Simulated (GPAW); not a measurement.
**Quasiparticle gap of Na2S (Fm-3m) in GPAW**

Aim: the G0W0 gap of Na2S (Fm-3m) on PBE, step by step.

Program: GPAW 26.7.0. Level of theory: PBE and many-body steps on it, plane waves. Results are calculated unless marked as measured.

Report form: the programs' logs are mostly left out.

The database entry behind the starting cell differs from later determinations by our own check (about 0.15 % long), so it need not match the best structure at ambient conditions.

**1. Starting point**

It takes space group Fm-3m (No. 225, cubic). Conventional cell: a = 6.547 Å, b = 6.547 Å, c = 6.547 Å, α = 90.00°, β = 90.00°, γ = 90.00°. Nearest to Na lie 4 S at 2.83 Å. Nearest to S lie 8 Na at 2.83 Å. Farther neighbours and most contacts between anions are not listed.

The cell and positions come from the Crystallography Open Database and are kept as given unless a step says otherwise.

**2. Ground state**

This step: GPAW 26.7.0; DFT, PBE, plane waves, PAW.

The ground-state density comes first.

run.py

```python
import json
import numpy as np
from gpaw.mpi import world
from ase import Atoms
from gpaw import GPAW, PW, FermiDirac

atoms = Atoms(['Na', 'Na', 'S'],
    cell=[[0.0000000000, 3.2735000000, 3.2735000000],
      [3.2735000000, 0.0000000000, 3.2735000000],
      [3.2735000000, 3.2735000000, 0.0000000000]],
    scaled_positions=[[0.2500000000, 0.2500000000, 0.2500000000],
      [0.7500000000, 0.7500000000, 0.7500000000],
      [0.0000000000, 0.0000000000, 0.0000000000]],
    pbc=(True, True, True))
calc = GPAW(mode=PW(450),
    xc='PBE',
    kpts={'size': (6, 6, 6), 'gamma': True},
    occupations=FermiDirac(0.001),
    nbands=-7,
    convergence={'density': 1e-6, 'bands': -3},
    maxiter=100,
    txt='gs.txt')
atoms.calc = calc
res = {'energy': atoms.get_potential_energy()}
kpts = calc.get_ibz_k_points()
res['kpts'] = kpts
res['eigenvalues'] = [calc.get_eigenvalues(kpt=k) for k in range(len(kpts))]
res['n_electrons'] = calc.get_number_of_electrons()
calc.write('gs.gpw')

if world.rank == 0:
    with open('result.json', 'w') as f:
        json.dump(res, f, default=lambda x: x.tolist())
```

The run is started by

```sh
> mpirun -n 4 gpaw python run.py
```

Elapsed: 5 s, on 4 MPI ranks of Arm Neoverse V2, shared host; peak memory 0.64 GiB; 19 s of CPU time.

This step gave:

* total energy: -9.988 eV
* gap: 2.490 eV
* k of the valence top: 0, 0, 0
* k of the conduction bottom: 0, 0, 0
* least direct gap: 2.490 eV

The gap is direct, at Γ.

**3. Bands along the symmetry lines**

Levels along a band path, at the cheap level, show where the edges lie and whether the meshes to come will hold them.

run.py

```python
import json
import numpy as np
from gpaw.mpi import world
from gpaw import GPAW

path = [[0.000000, 0.000000, 0.000000],
    [0.062500, 0.000000, 0.062500],
    [0.125000, 0.000000, 0.125000],
    [0.187500, 0.000000, 0.187500],
    [0.250000, 0.000000, 0.250000],
    [0.312500, 0.000000, 0.312500],
    [0.375000, 0.000000, 0.375000],
    [0.437500, 0.000000, 0.437500],
    [0.500000, 0.000000, 0.500000],
    [0.515625, 0.031250, 0.515625],
    [0.531250, 0.062500, 0.531250],
    [0.546875, 0.093750, 0.546875],
    [0.562500, 0.125000, 0.562500],
    [0.578125, 0.156250, 0.578125],
    [0.593750, 0.187500, 0.593750],
    [0.609375, 0.218750, 0.609375],
    [0.625000, 0.250000, 0.625000],
    [0.375000, 0.375000, 0.750000],
    [0.328125, 0.328125, 0.656250],
    [0.281250, 0.281250, 0.562500],
    [0.234375, 0.234375, 0.468750],
    [0.187500, 0.187500, 0.375000],
    [0.140625, 0.140625, 0.281250],
    [0.093750, 0.093750, 0.187500],
    [0.046875, 0.046875, 0.093750],
    [0.000000, 0.000000, 0.000000],
    [0.062500, 0.062500, 0.062500],
    [0.125000, 0.125000, 0.125000],
    [0.187500, 0.187500, 0.187500],
    [0.250000, 0.250000, 0.250000],
    [0.312500, 0.312500, 0.312500],
    [0.375000, 0.375000, 0.375000],
    [0.437500, 0.437500, 0.437500],
    [0.500000, 0.500000, 0.500000],
    [0.500000, 0.468750, 0.531250],
    [0.500000, 0.437500, 0.562500],
    [0.500000, 0.406250, 0.593750],
    [0.500000, 0.375000, 0.625000],
    [0.500000, 0.343750, 0.656250],
    [0.500000, 0.312500, 0.687500],
    [0.500000, 0.281250, 0.718750],
    [0.500000, 0.250000, 0.750000],
    [0.500000, 0.218750, 0.718750],
    [0.500000, 0.187500, 0.687500],
    [0.500000, 0.156250, 0.656250],
    [0.500000, 0.125000, 0.625000],
    [0.500000, 0.093750, 0.593750],
    [0.500000, 0.062500, 0.562500],
    [0.500000, 0.031250, 0.531250],
    [0.500000, 0.000000, 0.500000]]
calc = GPAW('gs.gpw').fixed_density(kpts=path,
    symmetry='off',
    nbands=20,
    convergence={'bands': 16},
    txt='bands.txt')
res = {}
kpts = calc.get_ibz_k_points()
res['kpts'] = kpts
res['eigenvalues'] = [calc.get_eigenvalues(kpt=k) for k in range(len(kpts))]
res['n_electrons'] = calc.get_number_of_electrons()

if world.rank == 0:
    with open('result.json', 'w') as f:
        json.dump(res, f, default=lambda x: x.tolist())
```

The run is started by

```sh
> mpirun -n 4 gpaw python run.py
```

Run time: 7.7 s. Hardware: 4 MPI ranks; peak memory 0.7 GiB; 30 s of CPU time.

Numbers from this step:

| Quantity | Value |
| --- | --- |
| gap | 2.490 eV |
| k of the valence top | 0, 0, 0 |
| k of the conduction bottom | 0, 0, 0 |
| least direct gap | 2.490 eV |

The gap is 2.490 eV, as in the run before at this level.

The electronic bands at the labelled points (eV, zero at the top of the highest filled band):

| point | band 7 | band 8 | band 9 | band 10 | band 11 | band 12 | band 13 | band 14 |
| --- | --- | --- | --- | --- | --- | --- | --- | --- |
| Γ | -10.14 | 0.00 | 0.00 | 0.00 | 2.49 | 7.73 | 7.73 | 7.73 |
| halfway | -9.98 | -0.97 | -0.24 | -0.24 | 4.07 | 6.72 | 7.05 | 8.50 |
| X | -9.82 | -1.46 | -0.45 | -0.45 | 3.85 | 6.00 | 8.45 | 9.77 |
| halfway | -9.82 | -1.40 | -0.60 | -0.42 | 4.06 | 6.17 | 8.27 | 9.29 |
| U | -9.82 | -1.22 | -0.92 | -0.35 | 4.55 | 6.41 | 7.85 | 8.61 |
| jump to K | -9.82 | -1.22 | -0.92 | -0.35 | 4.55 | 6.41 | 7.85 | 8.61 |
| halfway | -9.97 | -1.08 | -0.38 | -0.06 | 4.38 | 6.81 | 7.11 | 7.81 |
| Γ | -10.14 | 0.00 | 0.00 | 0.00 | 2.49 | 7.73 | 7.73 | 7.73 |
| halfway | -10.02 | -0.99 | -0.07 | -0.07 | 3.84 | 7.04 | 7.65 | 7.65 |
| L | -9.89 | -1.63 | -0.13 | -0.13 | 4.79 | 6.45 | 7.14 | 7.14 |
| halfway | -9.85 | -1.40 | -0.62 | -0.27 | 5.38 | 5.72 | 7.41 | 7.80 |
| W | -9.81 | -1.01 | -1.01 | -0.57 | 4.82 | 7.21 | 7.21 | 7.28 |
| halfway | -9.81 | -1.34 | -0.63 | -0.52 | 4.25 | 6.36 | 8.08 | 8.36 |
| X | -9.82 | -1.46 | -0.45 | -0.45 | 3.85 | 6.00 | 8.45 | 9.77 |

**4. Empty states on the mesh, 4×4×4 mesh, 332 bands**

The sums over transitions need many empty states on a uniform mesh; this step solves for them.

run.py

```python
import json
import numpy as np
from gpaw.mpi import world
from gpaw import GPAW

calc = GPAW('gs.gpw').fixed_density(kpts={'size': (4, 4, 4), 'gamma': True},
    parallel={'domain': 1, 'band': 1},
    txt='nscf.txt')
calc.diagonalize_full_hamiltonian(nbands=332)
calc.write('full.gpw', mode='all')
res = {}
kpts = calc.get_ibz_k_points()
res['kpts'] = kpts
res['eigenvalues'] = [calc.get_eigenvalues(kpt=k) for k in range(len(kpts))]
res['n_electrons'] = calc.get_number_of_electrons()

if world.rank == 0:
    with open('result.json', 'w') as f:
        json.dump(res, f, default=lambda x: x.tolist())
```

The run is started by

```sh
> mpirun -n 4 gpaw python run.py
```

It took 10 s on 4 MPI ranks; peak memory 1.4 GiB; 41 s of CPU time.

Numbers from this step:

```yaml
gap: 2.490 eV
k_of_the_valence_top: 0, 0, 0
k_of_the_conduction_bottom: 0, 0, 0
least_direct_gap: 2.490 eV
k_points_computed: 8
lowest_point_of_the_top_converged_band_above_the_valence_top: 153.6532 eV
```

On this mesh the gap is 2.490 eV.

**5. Screening and self-energy, 4×4×4 mesh, 149 bands, screening to 96 eV**

G0W0 replaces the xc potential by the self-energy, built once from these orbitals. Only a window of levels is corrected, while the sums run over the empty bands that the input names.

This step: G0W0 on PBE, plane waves, PAW.

run.py

```python
import json
import numpy as np
from gpaw.mpi import world
from gpaw.response.g0w0 import G0W0

gw = G0W0('full.gpw',
    filename='gw',
    kpts=[0],
    bands=(8, 12),
    ecut=96,
    nbands=149,
    integrate_gamma='WS',
    ppa=True)
gw.calculate()
res = {mode: {k: v for k, v in r.items() if k != 'sigma_eskwn'}
       for mode, r in gw.all_results.items()}

if world.rank == 0:
    with open('result.json', 'w') as f:
        json.dump(res, f, default=lambda x: x.tolist())
```

The run is started by

```sh
> mpirun -n 4 gpaw python run.py
```

Run time: 29 s. Hardware: 4 MPI ranks; peak memory 1.2 GiB; 1.9 min of CPU time.

This step gave:

```
G0W0 gap on the points computed              : 4.066 eV
least direct G0W0 gap on the computed points : 4.066 eV
Z at the valence top                         : 0.7766
Z at the conduction bottom                   : 0.8333
starting gap on the mesh                     : 2.490 eV
k of the valence top                         : 0, 0, 0
k of the conduction bottom                   : 0, 0, 0
```

The gap on the mesh goes from 2.49 eV to 4.07 eV, a correction of +1.58 eV.

Limits: finite bands, cutoff and mesh. v1 is the top filled band, c1 the lowest empty one. Levels before and after the correction, in eV, zero at the valence-band top of each column:

```csv
,conduction bottom,valence top
Kohn-Sham,2.49,0.00
G0W0,4.07,0.00
```

```
             level  energy (eV)
Kohn-Sham  Γ v2-v1        0.000
Kohn-Sham     Γ c1        2.490
Kohn-Sham     Γ c2        7.726
     G0W0  Γ v2-v1        0.000
     G0W0     Γ c1        4.066
     G0W0     Γ c2        9.749
```

**6. Where the time went**

Times are wall times on 4 MPI ranks of Arm Neoverse V2, shared host, good to a factor of about two.

| step | time | share | memory (GiB) |
| --- | --- | --- | --- |
| ground state | 5 s | 10 % | 0.64 |
| bands along the symmetry lines | 7.7 s | 15 % | 0.7 |
| empty states on the mesh | 10 s | 20 % | 1.4 |
| screening and self-energy | 29 s | 55 % | 1.2 |

**7. Outcome**

- PBE gap: 2.49 eV, direct
- G0W0 gap on the mesh: 4.07 eV
- GW settings: 4×4×4 mesh, 149 bands, screening to 96 eV, Godby-Needs plasmon pole
- known limits: not at the basis limit

What this shows: G0W0 moves the gap on the mesh from 2.49 eV to 4.07 eV (+1.58 eV), with Z of 0.78 and 0.83 at the edges. Only 1 of the mesh's irreducible points was corrected, so a valley elsewhere could overtake. The dearest step here is «screening and self-energy». Bands and cutoff are finite, so the gap is not at the basis limit. The miss can reach some tenths of an eV and take either sign; the mesh is an error of its own. These stock PAW sets were not made for GW. In the G0W0 run levels were corrected at 1 k point alone, so a gap called «on the mesh» is the least over those, and an edge elsewhere would be missed.

[Paths, hosts, dates, memory and timing lines, banners, echoed tables and standing remarks are left out of the program output.]

[Logs are printed without paths, hosts, clocks, repeated set-up lines and the standing remarks that a program may print on its own settings, such as how far it seeks lower states.]

[Runs of the session that timed out or met a known fault of the program may be left out.]

[Hosts, paths, dates, database ids (printed as entryN), source tags and the programs' standing remarks are cut or masked in the printed files.]
